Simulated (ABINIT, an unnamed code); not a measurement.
## CsPbF3 (Pm-3m): G0W0 on several meshes in ABINIT

Wanted: mesh dependence and cost of G0W0 for CsPbF3 (Pm-3m).

Program: ABINIT 10.8.3. Level of theory: PBEsol and many-body steps on it, plane waves. Results are calculated unless marked as measured.

### 1. The starting structure

Symmetry: Pm-3m, No. 221, cubic system. Conventional cell: a = 4.775 Å, b = 4.775 Å, c = 4.775 Å, α = 90.00°, β = 90.00°, γ = 90.00°. Nearest to Cs lie 12 F at 3.38 Å. Nearest to Pb lie 6 F at 2.39 Å. Nearest to F lie 2 Pb at 2.39 Å and 4 Cs at 3.38 Å. Farther neighbours and most contacts between anions are not listed.

Structure file:

```cif
data_structure
_symmetry_space_group_name_H-M 'Pm-3m'
_symmetry_Int_Tables_number 221
_cell_length_a 4.7748
_cell_length_b 4.7748
_cell_length_c 4.7748
_cell_angle_alpha 90.000
_cell_angle_beta 90.000
_cell_angle_gamma 90.000
_cell_volume 108.86
loop_
_atom_site_label
_atom_site_type_symbol
_atom_site_symmetry_multiplicity
_atom_site_Wyckoff_symbol
_atom_site_fract_x
_atom_site_fract_y
_atom_site_fract_z
_atom_site_occupancy
Cs1 Cs 1 b 0.50000 0.50000 0.50000 1
Pb1 Pb 1 a 0.00000 0.00000 0.00000 1
F1 F 3 d 0.50000 0.00000 0.00000 1
```

The cell and positions come from the Crystallography Open Database and are kept as given unless a step says otherwise. Spin-orbit coupling is left out unless a step names it.

### 2. Empty states on the mesh, 2×2×2 mesh, 216 bands

This step: ABINIT 10.8.3; DFT, PBEsol, plane waves, norm-conserving pseudopotentials.

The sums over transitions need many empty states on a uniform mesh; this step solves for them.

Contents of run.abi:

```
acell 3*1.0 Angstrom
rprim 
  4.774800000000 0.000000000000 0.000000000000
  0.000000000000 4.774800000000 0.000000000000
  0.000000000000 0.000000000000 4.774800000000
ntypat 3
znucl 55 82 9
natom 5
typat 1 2 3 3 3
xred 
  0.500000000000 0.500000000000 0.500000000000
  0.000000000000 0.000000000000 0.000000000000
  0.500000000000 0.000000000000 0.000000000000
  0.000000000000 0.500000000000 0.000000000000
  0.000000000000 0.000000000000 0.500000000000
pp_dirpath "pseudos"
pseudos "Cs.upf, Pb.upf, F.upf"
ecut 36
ngkpt 2 2 2
nshiftk 1
shiftk 0 0 0
kptopt 1
chksymbreak 0
iscf -2
irdden 1
istwfk *1
nband 216
nbdbuf 18
tolwfr 1e-09
nstep 60
prtvol 0
indata_prefix "in"
outdata_prefix "out"
tmpdata_prefix "tmp"
```

On the command line:

```
$ OMP_NUM_THREADS=1 mpirun -n 4 abinit run.abi > log
```

Numbers of over 12 decimals in the logs are rounded to 6 here.

Output:

```text
.Version 10.8.3 of ABINIT. v10.8.2 released Aug 2026.

 Symmetries : space group Pm -3 m (#221); Bravais cP (primitive cubic)
[... echo of the input left out ...]
== DATASET  1 ==================================================================
-   mpi_nproc: 4, omp_nthreads: 1 (-1 if OMP is not activated)

--- !DatasetInfo
iteration_state: {dtset: 1, }
dimensions: {natom: 5, nkpt: 4, mband: 216, nsppol: 1, nspinor: 1, nspden: 1, mpw: 7624, }
cutoff_energies: {ecut:  36.0, pawecutdg:  -1.0, }
[...]
2.80023    2.84757    2.84757    2.84757    2.87053    2.87053    2.87053    2.87471
   2.87471    2.87471    2.91155    2.91155    2.92161    2.97109    2.97117    2.98101
 prteigrs : prtvol=0 or 1, do not print more k-points.

== END DATASET(S) ==============================================================
================================================================================

 -outvars: echo values of variables after computation  --------
            nband         216
             nkpt           4
          spgroup         221
 [... the other variables as echoed above ...]

 Calculation completed.
```

It took 76 s on 4 MPI ranks of Arm Neoverse V2, shared host; peak memory 0.48 GiB; 5.1 min of CPU time.

This step gave:

```
gap                                                           : 2.530 eV
k of the valence top                                          : 0.5, 0.5, 0.5
k of the conduction bottom                                    : 0.5, 0.5, 0.5
least direct gap                                              : 2.530 eV
k points computed                                             : 4
lowest point of the top converged band, above the valence top : 72.4351 eV
```

On this mesh the gap is 2.530 eV.

The density comes from a self-consistent run that is not shown.

### 3. Screening, 2×2×2 mesh, 94 bands, screening to 114.3 eV

The RPA dielectric matrix is built and inverted for each q.

This step: RPA screening on PBEsol, plane waves, norm-conserving pseudopotentials.

Changes to run.abi since step 2:

```diff
@@ -23,10 +23,11 @@
 chksymbreak 0
-iscf -2
-irdden 1
 istwfk *1
-nband 216
-nbdbuf 18
-tolwfr 1e-09
-nstep 60
-prtvol 0
+occopt 1
+irdwfk 1
+optdriver 3
+nband 94
+ecuteps 4.2
+inclvkb 2
+awtr 1
+symchi 1
 indata_prefix "in"
```

Output:

```text
.Version 10.8.3 of ABINIT. v10.8.2 released Aug 2026.

 Symmetries : space group Pm -3 m (#221); Bravais cP (primitive cubic)
[... echo of the input left out ...]
== DATASET  1 ==================================================================
-   mpi_nproc: 4, omp_nthreads: 1 (-1 if OMP is not activated)

--- !DatasetInfo
iteration_state: {dtset: 1, }
dimensions: {natom: 5, nkpt: 4, mband: 94, nsppol: 1, nspinor: 1, nspden: 1, mpw: 7624, }
cutoff_energies: {ecut:  36.0, pawecutdg:  -1.0, }
electrons: {nelect:   4.40000000E+01, charge:   0.00000000E+00, occopt:   1.00000000E+00, tsmear:   1.00000000E-02, }

 SCREENING: Calculation of the susceptibility and dielectric matrices

 Based on a program developped by R.W. Godby, V. Olevano, G. Onida, and L. Reining.
 Incorporated in ABINIT by V. Olevano, G.-M. Rignanese, and M. Torrent.
.Using double precision arithmetic ; gwpc =  8

[... cell and pseudopotentials left out ...]
--------------------------------------------------------------------------------

 ==== K-mesh for the wavefunctions ====
 Number of points in the irreducible wedge :     4
[... list of points left out ...]
 Together with 48 symmetry operations and time-reversal symmetry
 yields     8 points in the full Brillouin Zone.

 ==== Q-mesh for the screening function ====
 Number of points in the irreducible wedge :     4
[... list of points left out ...]
 Together with 48 symmetry operations and time-reversal symmetry
 yields     8 points in the full Brillouin Zone.

 setmesh: FFT mesh size selected  =    36x   36x   36
          total number of points  =        46656

 vcoul_init : cutoff-mode = AUXILIARY_FUNCTION
 q-points for optical limit:   1
     1)      0.000010    0.000020    0.000030

- screening: taking advantage of time-reversal symmetry
- Maximum band index for partially occupied states nbvw = 22
- Remaining bands to be divided among processors   nbcw = 72
- Number of bands treated by each node ~18

 Number of electrons calculated from density =   44.0000; Expected =   44.0000
 average of density, n =  0.059895
 r_s =    1.5855
 omega_plasma =   23.6075 [eV]

 calculating chi0 at frequencies [eV] :
  1    0.000000E+00    0.000000E+00
  2    0.000000E+00    2.360755E+01

--------------------------------------------------------------------------------
  q-point number  1        q = ( 0.000000, 0.000000, 0.000000) [r.l.u.]
--------------------------------------------------------------------------------
[... chi0 elements left out ...]
 For q-point:  0.000010 0.000020 0.000030
  dielectric constant =   4.4464
  dielectric constant without local fields =   5.1510

  Average fulfillment of the sum rule on Im[epsilon] for q-point    1 :     46.22  [%]
[... wings left out ...]
  q-point number  2        q = ( 0.500000, 0.000000, 0.000000) [r.l.u.]
--------------------------------------------------------------------------------
[... chi0 elements left out ...]
  Average fulfillment of the sum rule on Im[epsilon] for q-point    2 :     56.53  [%]

 [... 2 further q-points ...]
```

The job ended after 16 s (4 MPI ranks; peak memory 1.1 GiB).

Numbers from this step:

```yaml
eps_infinity_with_local_fields_on_this_mesh_along_the_program_s_q_direction: 4.446
the_same_without_local_fields: 5.151
plasma_frequency: 23.61 eV
plane_waves_in_the_screening_matrix: 305
```

Local fields lower ε∞ by 14 %. On a Γ-centred mesh this coarse the value itself is usually too large, while a short band sum pulls it down.

### 4. 2×2×2

The self-energy is evaluated for the states that the input lists, and the levels follow from it, in one-shot runs by the linearised quasiparticle equation.

This step: G0W0 on PBEsol, plane waves, norm-conserving pseudopotentials.

Changes to run.abi since step 3:

```diff
@@ -26,8 +26,17 @@
 irdwfk 1
-optdriver 3
+optdriver 4
 nband 94
+gwcalctyp 0
+ecutsigx 36
+symsigma 1
+nkptgw 2
+kptgw 
+  0.5000000000 0.5000000000 0.5000000000
+  0.0000000000 0.0000000000 0.0000000000
+bdgw 
+  19 25
+  20 25
 ecuteps 4.2
-inclvkb 2
-awtr 1
-symchi 1
+irdscr 1
+ppmodel 1
 indata_prefix "in"
```

Output:

```text
.Version 10.8.3 of ABINIT. v10.8.2 released Aug 2026.

 Symmetries : space group Pm -3 m (#221); Bravais cP (primitive cubic)
[... echo of the input left out ...]
== DATASET  1 ==================================================================
-   mpi_nproc: 4, omp_nthreads: 1 (-1 if OMP is not activated)

--- !DatasetInfo
iteration_state: {dtset: 1, }
dimensions: {natom: 5, nkpt: 4, mband: 94, nsppol: 1, nspinor: 1, nspden: 1, mpw: 7624, }
cutoff_energies: {ecut:  36.0, pawecutdg:  -1.0, }
electrons: {nelect:   4.40000000E+01, charge:   0.00000000E+00, occopt:   1.00000000E+00, tsmear:   1.00000000E-02, }

 SIGMA: Calculation of the GW corrections

 Based on a program developped by R.W. Godby, V. Olevano, G. Onida, and L. Reining.
 Incorporated in ABINIT by V. Olevano, G.-M. Rignanese, and M. Torrent.
.Using double precision arithmetic ; gwpc =  8

[... cell and pseudopotentials left out ...]
--------------------------------------------------------------------------------

 ==== K-mesh for the wavefunctions ====
 Number of points in the irreducible wedge :     4
[... list of points left out ...]
 Together with 48 symmetry operations and time-reversal symmetry
 yields     8 points in the full Brillouin Zone.

 ==== Q-mesh for screening function ====
 Number of points in the irreducible wedge :     4
[... list of points left out ...]
 Together with 48 symmetry operations and time-reversal symmetry
 yields     8 points in the full Brillouin Zone.

 vcoul_init : cutoff-mode = AUXILIARY_FUNCTION
 q-points for optical limit:   1
     1)      0.000010    0.000020    0.000030
 setmesh: FFT mesh size selected  =    50x   50x   50
          total number of points  =       125000

 Number of electrons calculated from density =   44.0000; Expected =   44.0000
 average of density, n =  0.059895
 r_s =    1.5855
 omega_plasma =   23.6075 [eV]

 === KS Band Gaps ===
  >>>> For spin  1
   Minimum direct gap =   2.5304 [eV], located at k-point      :   0.5000  0.5000  0.5000
   Fundamental gap    =   2.5304 [eV], Top of valence bands at :   0.5000  0.5000  0.5000
                                       Bottom of conduction at :   0.5000  0.5000  0.5000
 SIGMA fundamental parameters:
 PLASMON POLE MODEL  1
 number of plane-waves for SigmaX                 7521
 number of plane-waves for SigmaC and W            305
 number of plane-waves for wavefunctions          7521
 number of bands                                    94
 number of independent spin polarizations            1
 number of spinorial components                      1
 number of k-points in IBZ                           4
 number of q-points in IBZ                           4
 number of symmetry operations                      48
 number of k-points in BZ                            8
 number of q-points in BZ                            8
 number of frequencies for dSigma/dE                 9
 frequency step for dSigma/dE [eV]                0.25
 number of omega for Sigma on real axis              0
 max omega for Sigma on real axis  [eV]           0.00
 zcut for avoiding poles [eV]                     0.10

 EPSILON^-1 parameters (SCR file):
 dimension of the eps^-1 matrix on file            305
 dimension of the eps^-1 matrix used               305
 number of plane-waves for wavefunctions          7521
 number of bands                                    94
 number of q-points in IBZ                           4
 number of frequencies                               2
 number of real frequencies                          1
 number of imag frequencies                          1

 matrix elements of self-energy operator (all in [eV])

 Perturbative Calculation

--- !SelfEnergy_ee
iteration_state: {dtset: 1, }
kpoint     : [   0.500,    0.500,    0.500, ]
spin       : 1
KS_gap     :    2.530
QP_gap     :    4.113
Delta_QP_KS:    1.583
data: !SigmaeeData |
     Band     E0 <VxcDFT>   SigX SigC(E0)      Z dSigC/dE  Sig(E)    E-E0       E
       19  -0.527 -21.827 -29.360   6.104   0.758  -0.319 -22.910  -1.082  -1.610
       20  -0.527 -21.827 -29.360   6.104   0.758  -0.319 -22.910  -1.082  -1.610
       21  -0.527 -21.827 -29.360   6.104   0.758  -0.319 -22.910  -1.082  -1.610
       22   3.048 -21.458 -25.605   3.417   0.796  -0.257 -22.039  -0.581   2.467
       23   5.579  -9.904  -6.117  -2.608   0.850  -0.177  -8.902   1.002   6.581
       24   5.579  -9.904  -6.117  -2.608   0.850  -0.177  -8.902   1.002   6.581
[...]
--- !SelfEnergy_ee
iteration_state: {dtset: 1, }
kpoint     : [   0.000,    0.000,    0.000, ]
spin       : 1
KS_gap     :    8.096
QP_gap     :   10.028
Delta_QP_KS:    1.931
data: !SigmaeeData |
     Band     E0 <VxcDFT>   SigX SigC(E0)      Z dSigC/dE  Sig(E)    E-E0       E
[...]
23   7.407  -7.730  -3.425  -3.298   0.860  -0.163  -6.864   0.866   8.273
       24   7.539  -7.580  -3.310  -3.133   0.858  -0.165  -6.604   0.976   8.515
       25   7.539  -7.580  -3.310  -3.133   0.858  -0.165  -6.604   0.976   8.515

== END DATASET(S) ==============================================================
================================================================================

 -outvars: echo values of variables after computation  --------
           etotal      0.0000000000E+00
            nband          94
             nkpt           4
          spgroup         221
 [... the other variables as echoed above ...]

 Calculation completed.
```

Run time: 8.8 s. Hardware: 4 MPI ranks; peak memory 0.9 GiB; 35 s of CPU time.

Numbers from this step:

```
G0W0 gap on the points computed              : 4.114 eV
starting gap on the mesh                     : 2.530 eV
k of the valence top                         : 0.5, 0.5, 0.5
k of the conduction bottom                   : 0.5, 0.5, 0.5
Z at the valence top                         : 0.796
Z at the conduction bottom                   : 0.85
least direct G0W0 gap on the computed points : 4.114 eV
```

The gap on the mesh goes from 2.53 eV to 4.11 eV, a correction of +1.58 eV.

### 5. Empty states on the mesh, 4×4×4 mesh, 102 bands

This step: DFT, PBEsol, plane waves, norm-conserving pseudopotentials.

Changes to run.abi since step 4:

```diff
@@ -18,3 +18,3 @@
 ecut 36
-ngkpt 2 2 2
+ngkpt 4 4 4
 nshiftk 1
@@ -23,20 +23,10 @@
 chksymbreak 0
+iscf -2
+irdden 1
 istwfk *1
-occopt 1
-irdwfk 1
-optdriver 4
-nband 94
-gwcalctyp 0
-ecutsigx 36
-symsigma 1
-nkptgw 2
-kptgw 
-  0.5000000000 0.5000000000 0.5000000000
-  0.0000000000 0.0000000000 0.0000000000
-bdgw 
-  19 25
-  20 25
-ecuteps 4.2
-irdscr 1
-ppmodel 1
+nband 102
+nbdbuf 8
+tolwfr 1e-09
+nstep 60
+prtvol 0
 indata_prefix "in"
```

Output:

```text
.Version 10.8.3 of ABINIT. v10.8.2 released Aug 2026.

 Symmetries : space group Pm -3 m (#221); Bravais cP (primitive cubic)
[... echo of the input left out ...]
== DATASET  1 ==================================================================
-   mpi_nproc: 4, omp_nthreads: 1 (-1 if OMP is not activated)

--- !DatasetInfo
iteration_state: {dtset: 1, }
dimensions: {natom: 5, nkpt: 10, mband: 102, nsppol: 1, nspinor: 1, nspden: 1, mpw: 7624, }
cutoff_energies: {ecut:  36.0, pawecutdg:  -1.0, }
[...]
1.30640    1.30894    1.30894    1.30894    1.32907    1.32907    1.32907    1.34546
   1.34546    1.34546    1.39133    1.39206    1.39206    1.39206    1.43601    1.43601
   1.54482    1.54482    1.54497    1.54809    1.54809    1.54839
 prteigrs : prtvol=0 or 1, do not print more k-points.

== END DATASET(S) ==============================================================
================================================================================

 -outvars: echo values of variables after computation  --------
            nband         102
             nkpt          10
          spgroup         221
 [... the other variables as echoed above ...]

 Calculation completed.
```

Elapsed: 66 s, on 4 MPI ranks; peak memory 0.44 GiB.

This step gave:

- gap: 2.530 eV
- k of the valence top: 0.5, 0.5, 0.5
- k of the conduction bottom: 0.5, 0.5, 0.5
- least direct gap: 2.530 eV
- k points computed: 10
- lowest point of the top converged band, above the valence top: 34.83 eV

On this mesh the gap is 2.530 eV.

### 6. Screening, 4×4×4 mesh, 94 bands, screening to 114.3 eV

This step: RPA screening on PBEsol, plane waves, norm-conserving pseudopotentials.

Changes to run.abi since step 5:

```diff
@@ -23,10 +23,11 @@
 chksymbreak 0
-iscf -2
-irdden 1
 istwfk *1
-nband 102
-nbdbuf 8
-tolwfr 1e-09
-nstep 60
-prtvol 0
+occopt 1
+irdwfk 1
+optdriver 3
+nband 94
+ecuteps 4.2
+inclvkb 2
+awtr 1
+symchi 1
 indata_prefix "in"
```

Output:

```text
.Version 10.8.3 of ABINIT. v10.8.2 released Aug 2026.

 Symmetries : space group Pm -3 m (#221); Bravais cP (primitive cubic)
[... echo of the input left out ...]
== DATASET  1 ==================================================================
-   mpi_nproc: 4, omp_nthreads: 1 (-1 if OMP is not activated)

--- !DatasetInfo
iteration_state: {dtset: 1, }
dimensions: {natom: 5, nkpt: 10, mband: 94, nsppol: 1, nspinor: 1, nspden: 1, mpw: 7624, }
cutoff_energies: {ecut:  36.0, pawecutdg:  -1.0, }
electrons: {nelect:   4.40000000E+01, charge:   0.00000000E+00, occopt:   1.00000000E+00, tsmear:   1.00000000E-02, }

 SCREENING: Calculation of the susceptibility and dielectric matrices

 Based on a program developped by R.W. Godby, V. Olevano, G. Onida, and L. Reining.
 Incorporated in ABINIT by V. Olevano, G.-M. Rignanese, and M. Torrent.
.Using double precision arithmetic ; gwpc =  8

[... cell and pseudopotentials left out ...]
--------------------------------------------------------------------------------

 ==== K-mesh for the wavefunctions ====
 Number of points in the irreducible wedge :    10
[... list of points left out ...]
 Together with 48 symmetry operations and time-reversal symmetry
 yields    64 points in the full Brillouin Zone.

 ==== Q-mesh for the screening function ====
 Number of points in the irreducible wedge :    10
[... list of points left out ...]
 Together with 48 symmetry operations and time-reversal symmetry
 yields    64 points in the full Brillouin Zone.

 setmesh: FFT mesh size selected  =    36x   36x   36
          total number of points  =        46656

 vcoul_init : cutoff-mode = AUXILIARY_FUNCTION
 q-points for optical limit:   1
     1)      0.000010    0.000020    0.000030

- screening: taking advantage of time-reversal symmetry
- Maximum band index for partially occupied states nbvw = 22
- Remaining bands to be divided among processors   nbcw = 72
- Number of bands treated by each node ~18

 Number of electrons calculated from density =   44.0000; Expected =   44.0000
 average of density, n =  0.059895
 r_s =    1.5855
 omega_plasma =   23.6075 [eV]

 calculating chi0 at frequencies [eV] :
  1    0.000000E+00    0.000000E+00
  2    0.000000E+00    2.360755E+01

--------------------------------------------------------------------------------
  q-point number  1        q = ( 0.000000, 0.000000, 0.000000) [r.l.u.]
--------------------------------------------------------------------------------
[... chi0 elements left out ...]
 For q-point:  0.000010 0.000020 0.000030
  dielectric constant =   3.1641
  dielectric constant without local fields =   3.6382

  Average fulfillment of the sum rule on Im[epsilon] for q-point    1 :     46.18  [%]
[... wings left out ...]
  q-point number  2        q = ( 0.250000, 0.000000, 0.000000) [r.l.u.]
--------------------------------------------------------------------------------
[... chi0 elements left out ...]
  Average fulfillment of the sum rule on Im[epsilon] for q-point    2 :     64.31  [%]

 [... 8 further q-points ...]
```

Elapsed: 96 s, on 4 MPI ranks; peak memory 2 GiB; 6.4 min of CPU time.

Numbers from this step:

```yaml
eps_infinity_with_local_fields_on_this_mesh_along_the_program_s_q_direction: 3.164
the_same_without_local_fields: 3.638
plasma_frequency: 23.61 eV
plane_waves_in_the_screening_matrix: 305
```

(Part 1 of 2 ends here.)

[Paths, hosts, dates, memory and timing lines, banners, echoed tables and standing remarks are left out of the program output.]

[Logs are printed without paths, hosts, clocks, repeated set-up lines and the standing remarks that a program may print on its own settings, such as how far it seeks lower states.]

[Runs of the session that timed out or met a known fault of the program may be left out.]

[Hosts, paths, dates, database ids (printed as entryN), source tags and the programs' standing remarks are cut or masked in the printed files.]

[G0W0 gaps are taken among the corrected bands and points alone; a level outside them can change the order at an edge.]

[Where the unnamed code stands beside ABINIT at settings called matched, ABINIT's density can come from a denser mesh and the files from another edition; pairs whose starting gaps differed by over 0.03 eV were left out, so agreement reads better than it is.]
